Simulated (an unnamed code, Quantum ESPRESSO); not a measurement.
# 1T-PdTe2, layer by layer, part 2 of 8

Aim: screening, gap and ionisation potential of 1T-PdTe2 against the number of layers.

Quantum ESPRESSO 7.5; plane-wave DFT, vdW-DF-cx, GBRV ultrasoft pseudopotentials made under PBE; geometry by the unnamed code with PAW datasets.

So far: The structure; Relaxation with the unnamed code, 1 layer.

### Step 3. Self-consistent run, 1 layer: no field

The zero-field run is the reference. tefield and dipfield are on already, so that all runs share k-points and boundary.

Level of this step: plane-wave DFT, vdW-DF-cx, GBRV ultrasoft pseudopotentials made under PBE (Quantum ESPRESSO 7.5). input_dft overrides the functional of the files.

n1.f0.in

```
&control
  prefix = 'n1.f0'
  outdir = './out'
  pseudo_dir = './pseudo'
  calculation = 'scf'
  tprnfor = .true.
  tefield = .true.
  dipfield = .true.
/
&system
  ibrav = 0
  nat = 3
  ntyp = 2
  ecutwfc = 40
  ecutrho = 200
  input_dft = 'vdw-df-cx'
  occupations = 'smearing'
  smearing = 'fd'
  degauss = 0.004
  edir = 3
  emaxpos = 0.97
  eopreg = 0.04
  eamp = 0.0
  nbnd = 18
/
&electrons
  conv_thr = 1e-09
  mixing_beta = 0.4
  electron_maxstep = 120
  mixing_mode = 'plain'
/
ATOMIC_SPECIES
  Te  127.6000  te_pbe_v1.uspp.F.UPF
  Pd  106.4200  pd_pbe_v1.4.uspp.F.UPF
CELL_PARAMETERS angstrom
  4.03579573131235 -0.00000000000000 -0.00000000000000
  -2.01789786565618 3.49510162780129 -0.00000000000000
  -0.00000000000000 -0.00000000000000 19.54099796670000
ATOMIC_POSITIONS crystal
  Te  0.666666666667 0.333333333333 0.429699474748
  Pd  0.000000000000 -0.000000000000 0.500000017289
  Te  0.333333333333 0.666666666667 0.570300507962
K_POINTS automatic
  6 6 1 0 0 0
```

Run with:

```console
OMP_NUM_THREADS=1 mpirun -n 4 pw.x -nk 2 -in n1.f0.in > n1.f0.out
```

What it wrote:

```text
Program PWSCF v.7.5 starts
[citation notice left out]

     Parallel version (MPI & OpenMP), running on       4 processor cores
     Number of MPI processes:                 4
     Threads/MPI process:                     1

     MPI processes distributed on     1 nodes
[...]
Current dimensions of program PWSCF are:
     Max number of different atomic species (ntypx) = 10
     Max number of k-points (npk) =  40000
     Max angular momentum in pseudopotentials (lmaxx) =  4
     Presently no symmetry can be used with electric field

     IMPORTANT: XC functional enforced from input :
     Exchange-correlation= VDW-DF-CX
                           (   1   4  27   0   1   0   0)
     Any further DFT definition will be discarded
     Please, verify this is what you really want

     K-points division:     npool     =       2
     R & G space division:  proc/nbgrp/npool/nimage =       2
     Subspace diagonalization in iterative solution of the eigenvalue problem:
     a serial algorithm will be used

     Parallelization info
     --------------------
     sticks:   dense  smooth     PW     G-vecs:    dense   smooth      PW
     Min         402     324     99                44458    31884    5725
     Max         403     325    100                44473    31889    5742
     Sum         805     649    199                88931    63773   11467

     Using Slab Decomposition

     bravais-lattice index     =            0
     lattice parameter (alat)  =       7.6265  a.u.
     unit-cell volume          =    1860.0830 (a.u.)^3
     number of atoms/cell      =            3
     number of atomic types    =            2
     number of electrons       =        28.00
     number of Kohn-Sham states=           18
     kinetic-energy cutoff     =      40.0000  Ry
     charge density cutoff     =     200.0000  Ry
     scf convergence threshold =      1.0E-09
     mixing beta               =       0.4000
     number of iterations used =            8  plain     mixing
     Exchange-correlation= VDW-DF-CX
                           (   1   4  27   0   1   0   0)

     celldm(1)=   7.626549  celldm(2)=   0.000000  celldm(3)=   0.000000
     celldm(4)=   0.000000  celldm(5)=   0.000000  celldm(6)=   0.000000

     crystal axes: (cart. coord. in units of alat)
               a(1) = (   1.000000  -0.000000  -0.000000 )
               a(2) = (  -0.500000   0.866025  -0.000000 )
               a(3) = (  -0.000000  -0.000000   4.841919 )

     reciprocal axes: (cart. coord. in units 2 pi/alat)
               b(1) = (  1.000000  0.577350  0.000000 )
               b(2) = (  0.000000  1.154701  0.000000 )
               b(3) = (  0.000000  0.000000  0.206530 )

     PseudoPot. # 1 for Te read from file:
     ./pseudo/te_pbe_v1.uspp.F.UPF
     Pseudo is Ultrasoft + core correction, Zval =  6.0
     Generated by new atomic code, or converted to UPF format
     Using radial grid of  891 points,  5 beta functions with:
                l(1) =   0
                l(2) =   0
                l(3) =   1
                l(4) =   1
                l(5) =   2
     Q(r) pseudized with  6 coefficients,  rinner =    1.800   1.800   1.800
                                                       1.800   1.800

     PseudoPot. # 2 for Pd read from file:
     ./pseudo/pd_pbe_v1.4.uspp.F.UPF
     Pseudo is Ultrasoft + core correction, Zval = 16.0
     Generated by new atomic code, or converted to UPF format
     Using radial grid of  887 points,  6 beta functions with:
                l(1) =   0
                l(2) =   0
                l(3) =   1
                l(4) =   1
                l(5) =   2
                l(6) =   2
     Q(r) pseudized with  8 coefficients,  rinner =    1.130   1.130   1.130
                                                       1.130   1.130

     atomic species   valence    mass     pseudopotential
     Te                6.00   127.60000     Te( 1.00)
     Pd               16.00   106.42000     Pd( 1.00)

     No symmetry found

   Cartesian axes

     site n.     atom                  positions (alat units)
         1        Te     tau(   1) = (   0.5000000   0.2886751   2.0805703  )
         2        Pd     tau(   2) = (   0.0000000  -0.0000000   2.4209598  )
         3        Te     tau(   3) = (  -0.0000000   0.5773503   2.7613491  )

     number of k points=    20  Fermi-Dirac smearing, width (Ry)=  0.0040
                       cart. coord. in units 2pi/alat
        k(    1) = (   0.0000000   0.0000000   0.0000000), wk =   0.0555556
        k(    2) = (   0.0000000   0.1924501   0.0000000), wk =   0.1111111
        k(    3) = (   0.0000000   0.3849002   0.0000000), wk =   0.1111111
        k(    4) = (   0.0000000  -0.5773503   0.0000000), wk =   0.0555556
        k(    5) = (   0.1666667   0.0962250   0.0000000), wk =   0.1111111
        k(    6) = (   0.1666667   0.2886751   0.0000000), wk =   0.1111111
        k(    7) = (   0.1666667   0.4811252   0.0000000), wk =   0.1111111
        k(    8) = (   0.1666667  -0.4811252   0.0000000), wk =   0.1111111
        k(    9) = (   0.1666667  -0.2886751   0.0000000), wk =   0.1111111
        k(   10) = (   0.1666667  -0.0962250   0.0000000), wk =   0.1111111
[...]
k(   20) = (  -0.5000000  -0.8660254   0.0000000), wk =   0.0555556

     Dense  grid:    88931 G-vectors     FFT dimensions: (  36,  36, 180)

     Smooth grid:    63773 G-vectors     FFT dimensions: (  32,  32, 150)

     Initial potential from superposition of free atoms

     starting charge      27.4996, renormalised to      28.0000

     negative rho (up, down):  8.208E-02 0.000E+00

     %%%%%%%%%%%%%%%%%%%%%%%%%%%%%%%%%%%%%%%%%%%%%%%%%%%%%%%%%%%%%%%%%%%%%%%%
     %                                                                      %
     % You are using vdW-DF, which was implemented by the Thonhauser group. %
     % Please cite the following two papers that made this development      %
     % possible and the two reviews that describe the various versions:     %
     %                                                                      %
     %   T. Thonhauser et al., PRL 115, 136402 (2015).                      %
     %   T. Thonhauser et al., PRB 76, 125112 (2007).                       %
     %   K. Berland et al., Rep. Prog. Phys. 78, 066501 (2015).             %
     %   D.C. Langreth et al., J. Phys.: Condens. Matter 21, 084203 (2009). %
[...]
Dipole                0.0025 Ry au,          0.0063 Debye
[...]
total energy              =    -251.55125310 Ry
     estimated scf accuracy    <       0.22654865 Ry

     iteration #  4     ecut=    40.00 Ry     beta= 0.40
[...]
negative rho (up, down):  8.446E-02 0.000E+00

[...]
Dipole               -0.0282 Ry au,         -0.0717 Debye
[...]
total energy              =    -251.59419530 Ry
     estimated scf accuracy    <       0.01102242 Ry

     iteration #  5     ecut=    40.00 Ry     beta= 0.40
[...]
negative rho (up, down):  8.451E-02 0.000E+00

[...]
Dipole                0.0184 Ry au,          0.0468 Debye
[...]
total energy              =    -251.59664706 Ry
     estimated scf accuracy    <       0.00647579 Ry

     iteration #  6     ecut=    40.00 Ry     beta= 0.40
[...]
negative rho (up, down):  8.463E-02 0.000E+00

[...]
Dipole                0.0005 Ry au,          0.0012 Debye
[...]
total energy              =    -251.59684118 Ry
     estimated scf accuracy    <       0.00352971 Ry

     iteration #  7     ecut=    40.00 Ry     beta= 0.40
[...]
negative rho (up, down):  8.479E-02 0.000E+00

[...]
Dipole               -0.0004 Ry au,         -0.0011 Debye
[...]
total energy              =    -251.59714938 Ry
     estimated scf accuracy    <       0.00008336 Ry

     iteration #  8     ecut=    40.00 Ry     beta= 0.40
[...]
negative rho (up, down):  8.483E-02 0.000E+00

[...]
Dipole                0.0001 Ry au,          0.0003 Debye
[...]
total energy              =    -251.59716892 Ry
     estimated scf accuracy    <       0.00009430 Ry

     iteration #  9     ecut=    40.00 Ry     beta= 0.40
[...]
negative rho (up, down):  8.483E-02 0.000E+00

[...]
Dipole               -0.0000 Ry au,         -0.0001 Debye
[...]
total energy              =    -251.59717003 Ry
     estimated scf accuracy    <       0.00002085 Ry

     iteration # 10     ecut=    40.00 Ry     beta= 0.40
[...]
negative rho (up, down):  8.484E-02 0.000E+00

[...]
Dipole                0.0001 Ry au,          0.0002 Debye
[...]
total energy              =    -251.59717287 Ry
     estimated scf accuracy    <       0.00000025 Ry

     iteration # 11     ecut=    40.00 Ry     beta= 0.40
[...]
negative rho (up, down):  8.485E-02 0.000E+00

[...]
Dipole                0.0000 Ry au,          0.0001 Debye
[...]
total energy              =    -251.59717314 Ry
     estimated scf accuracy    <       0.00000018 Ry

     iteration # 12     ecut=    40.00 Ry     beta= 0.40
[...]
negative rho (up, down):  8.485E-02 0.000E+00

[...]
Dipole               -0.0000 Ry au,         -0.0000 Debye
[...]
total energy              =    -251.59717325 Ry
     estimated scf accuracy    <       0.00000002 Ry

     iteration # 13     ecut=    40.00 Ry     beta= 0.40
[...]
negative rho (up, down):  8.485E-02 0.000E+00

[...]
Dipole               -0.0000 Ry au,         -0.0000 Debye
[...]
total energy              =    -251.59717327 Ry
     estimated scf accuracy    <          7.4E-09 Ry

     iteration # 14     ecut=    40.00 Ry     beta= 0.40
[...]
negative rho (up, down):  8.485E-02 0.000E+00

[...]
Dipole                0.0000 Ry au,          0.0001 Debye
[...]
End of self-consistent calculation

          k = 0.0000 0.0000 0.0000 (  8037 PWs)   bands (ev):

   -51.9108 -51.9108 -51.8342 -13.4485 -11.7231  -5.7932  -5.7932  -5.7289
    -4.3241  -4.3241  -2.8279  -1.5515  -0.9123  -0.9123   0.7477   0.7477
     2.6463   2.8930

          k = 0.0000 0.1925 0.0000 (  7955 PWs)   bands (ev):

   -51.9117 -51.9110 -51.8341 -13.1948 -11.6975  -5.8438  -5.6752  -5.5066
    -4.5265  -4.3964  -3.1470  -1.9060  -1.3237  -1.1762  -0.4180   0.5966
     3.0689   3.2538

          k = 0.0000 0.3849 0.0000 (  7929 PWs)   bands (ev):

   -51.9136 -51.9115 -51.8337 -12.5531 -11.6947  -5.9742  -5.4775  -5.3186
    -4.8478  -4.3478  -3.6218  -3.1039  -2.3005  -1.9429  -0.2140   0.5603
     2.9376   3.9395

          k = 0.0000-0.5774 0.0000 (  7950 PWs)   bands (ev):

   -51.9145 -51.9117 -51.8336 -11.9712 -11.8857  -6.4988  -5.4307  -4.8803
    -4.7957  -4.0717  -3.9888  -3.5150  -2.9540  -2.4877   0.1504   0.5783
     2.6623   4.1119

          k = 0.1667 0.0962 0.0000 (  7955 PWs)   bands (ev):

   -51.9117 -51.9110 -51.8341 -13.1948 -11.6975  -5.8438  -5.6752  -5.5066
    -4.5265  -4.3964  -3.1470  -1.9060  -1.3237  -1.1762  -0.4180   0.5966
     3.0689   3.2539

          k = 0.1667 0.2887 0.0000 (  7962 PWs)   bands (ev):

   -51.9129 -51.9115 -51.8338 -12.7448 -11.6777  -5.7988  -5.5872  -5.2197
    -4.6793  -4.6762  -3.6543  -2.5421  -2.4883  -1.2805  -0.2992  -0.0559
     3.6959   3.7284

[...]
the Fermi energy is    -0.7056 ev

!    total energy              =    -251.59717328 Ry
     estimated scf accuracy    <          4.2E-10 Ry
     smearing contrib. (-TS)   =      -0.00011994 Ry
     internal energy E=F+TS    =    -251.59705333 Ry

     The total energy is F=E-TS. E is the sum of the following terms:
     one-electron contribution =    -899.14059019 Ry
     hartree contribution      =     453.74737883 Ry
     xc contribution           =     -59.98803049 Ry
     ewald contribution        =     253.78418852 Ry
     electric field correction =       0.00000000 Ry

     convergence has been achieved in  14 iterations

     negative rho (up, down):  8.485E-02 0.000E+00

     Forces acting on atoms (cartesian axes, Ry/au):

     atom    1 type  1   force =     0.00000002    0.00000003    0.00292944
     atom    2 type  2   force =     0.00000013    0.00000005    0.00000456
     atom    3 type  1   force =    -0.00000014   -0.00000008   -0.00293400

     Total force =     0.004146     Total SCF correction =     0.000067

[...]
=------------------------------------------------------------------------------=
   JOB DONE.
=------------------------------------------------------------------------------=
[...]
[key lines of the parts left out:]
Dipole field          0.0000 Ry au,
```

Numbers from this step:

* free energy: -3423.1539 eV
* energy at zero smearing: -3423.1531 eV
* Fermi energy: -0.7056 eV
* dipole along the normal: 2.08e-5 e·Å
* valence top, on the run's zero: -0.9123 eV
* conduction bottom, on the run's zero: -0.4180 eV
* gap by band count: 0.4942 eV

The run needed 14 iterations to bring the estimated error under 1e-09 Ry; the largest force on any atom, held or free, is 0.08 eV/Å.

### Step 4. Electrostatic potential, 1 layer

plot_num = 11 writes the bare and Hartree potential. It leaves out exchange and correlation, which fade slowly, so it flattens close to the surface.

n1.f0.pot.in

```
&inputpp
  prefix = 'n1.f0'
  outdir = './out'
  filplot = 'n1.f0.pot.dat'
  plot_num = 11
/
```

Run with:

```console
OMP_NUM_THREADS=1 mpirun -n 4 pp.x -in n1.f0.pot.in > n1.f0.pot.out
```

What it wrote:

```text
[banner, memory and clock lines left out]
Program POST-PROC v.7.5 starts

          URL

     ./out/n1.f0.save/

     IMPORTANT: XC functional enforced from input :
     Exchange-correlation= VDW-DF-CX
                           (   1   4  27   0   1   0   0)
     Any further DFT definition will be discarded
     Please, verify this is what you really want

     negative rho (up, down):  8.485E-02 0.000E+00

     %%%%%%%%%%%%%%%%%%%%%%%%%%%%%%%%%%%%%%%%%%%%%%%%%%%%%%%%%%%%%%%%%%%%%%%%
     %                                                                      %
     % You are using vdW-DF, which was implemented by the Thonhauser group. %
     % possible and the two reviews that describe the various versions:     %
     %                                                                      %
     %                                                                      %
     % If you are calculating stress with vdW-DF, please also cite:         %
     %                                                                      %
     %                                                                      %
     %%%%%%%%%%%%%%%%%%%%%%%%%%%%%%%%%%%%%%%%%%%%%%%%%%%%%%%%%%%%%%%%%%%%%%%%

     %%%%%%%%%%%%%%%%%%%%%%%%%%%%%%%%%%%%%%%%%%%%%%%%%%%%%%%%%%%%%%%%%%%%%%%%
     %                                                                      %
     %  vdW-DF NEWS:                                                        %
     %                                                                      %
     %  * vdW-DF3 is now available. DOI: 10.1021/acs.jctc.0c00471           %
     %    use with input_dft = 'vdW-DF3-opt1' or 'vdW-DF3-opt2'             %
     %                                                                      %
     %  * Unscreened and range-separated hybrid vdW-DF-cx functionals       %
     %    DOI: 10.1063/1.4986522 and 10.1088/1361-648X/ac2ad2               %
     %    use with input_dft = 'vdW-DF-cx0'    and 'vdW-DF-ahcx'            %
     %  * Unscreened and range-separated hybrid vdW-DF2-b86r functionals    %
     %    DOI: 10.1063/1.4986522 and DOI: 10.1103/PhysRevX.12.041003        %
     %    use with input_dft = 'vdW-DF2-br0' and 'vdW-DF2-ahbr'             %
     %                                                                      %
     %%%%%%%%%%%%%%%%%%%%%%%%%%%%%%%%%%%%%%%%%%%%%%%%%%%%%%%%%%%%%%%%%%%%%%%%

     Adding external electric field

     Computed dipole along edir(3) :
        Dipole                0.0000 Ry au,          0.0001 Debye
        Dipole field          0.0000 Ry au,

        Potential amp.       -0.0000 Ry
        Total length         35.4500 bohr

     Calling punch_plot, plot_num =  11

     Adding external electric field

     Computed dipole along edir(3) :
        Dipole                0.0000 Ry au,          0.0001 Debye
        Dipole field          0.0000 Ry au,

        Potential amp.       -0.0000 Ry
        Total length         35.4500 bohr

     Writing data to file  n1.f0.pot.dat
     Message from routine chdens:
     namelist plot not found or invalid, exiting

Note: The following floating-point exceptions are signalling: IEEE_UNDERFLOW_FLAG
Note: The following floating-point exceptions are signalling: IEEE_UNDERFLOW_FLAG
Note: The following floating-point exceptions are signalling: IEEE_UNDERFLOW_FLAG
Note: The following floating-point exceptions are signalling: IEEE_UNDERFLOW_FLAG
```

This step gave:

```
slope of the potential above                                          : 1.82e-4 eV/Å
upper vacuum line continued to the top atoms, over the valence top    : 4.821 eV
slope of the potential below                                          : -1.48e-4 eV/Å
lower vacuum line continued to the bottom atoms, over the valence top : 4.822 eV
vacuum level at the upper face over the valence top of the mesh       : 4.822 eV
vacuum level at the lower face over the valence top of the mesh       : 4.823 eV
```

Electrostatic potential energy of an electron, with the sawtooth; zero at the highest filled level of the SCF mesh. Potential energy, planar mean against z:

z (Å), potential energy, planar mean (eV) and a bar from the least value:
```
      0.0        4.8 ##############
      0.5        4.8 ##############
      1.0        4.8 ##############
      1.5        4.8 ##############
      2.0        4.8 ##############
      2.5        4.8 ##############
      3.0        4.8 ##############
      3.5        4.8 ##############
      4.0        4.8 ##############
      4.5        4.8 ##############
      5.0        4.8 ##############
      5.5        4.8 ##############
      6.0        4.7 ##############
      6.5        4.5 #############
      7.0        3.6 ############
      7.5        1.6 ##########
      8.0       11.6 #######################
      8.5       16.5 ##############################
      9.0        2.7 ###########
      9.5       -5.3 
     10.0       -5.3 
     10.5        1.4 #########
     11.0       16.0 #############################
     11.5       12.6 #########################
     12.0        1.9 ##########
     12.5        3.5 ############
     13.0        4.5 #############
     13.5        4.7 ##############
     14.0        4.8 ##############
     14.5        4.8 ##############
     15.0        4.8 ##############
     15.5        4.8 ##############
     16.0        4.8 ##############
     16.5        4.8 ##############
     17.0        4.8 ##############
     17.5        4.8 ##############
     18.0        4.8 ##############
     18.5        4.8 ##############
     19.0        4.8 ##############
```

(Part 2 of 8 ends here.)

[Logs are printed without paths, hosts, clocks, repeated set-up lines and the standing remarks that a program may print on its own settings, such as how far it seeks lower states.]

[Hosts, paths, dates, database ids (printed as entryN), source tags and the programs' standing remarks are cut or masked in the printed files.]

[Maps of the electrostatic potential energy from the unnamed code leave out the sawtooth potential of an applied field or a dipole correction, so their vacuum need not be flat; planar profiles and work functions include it.]
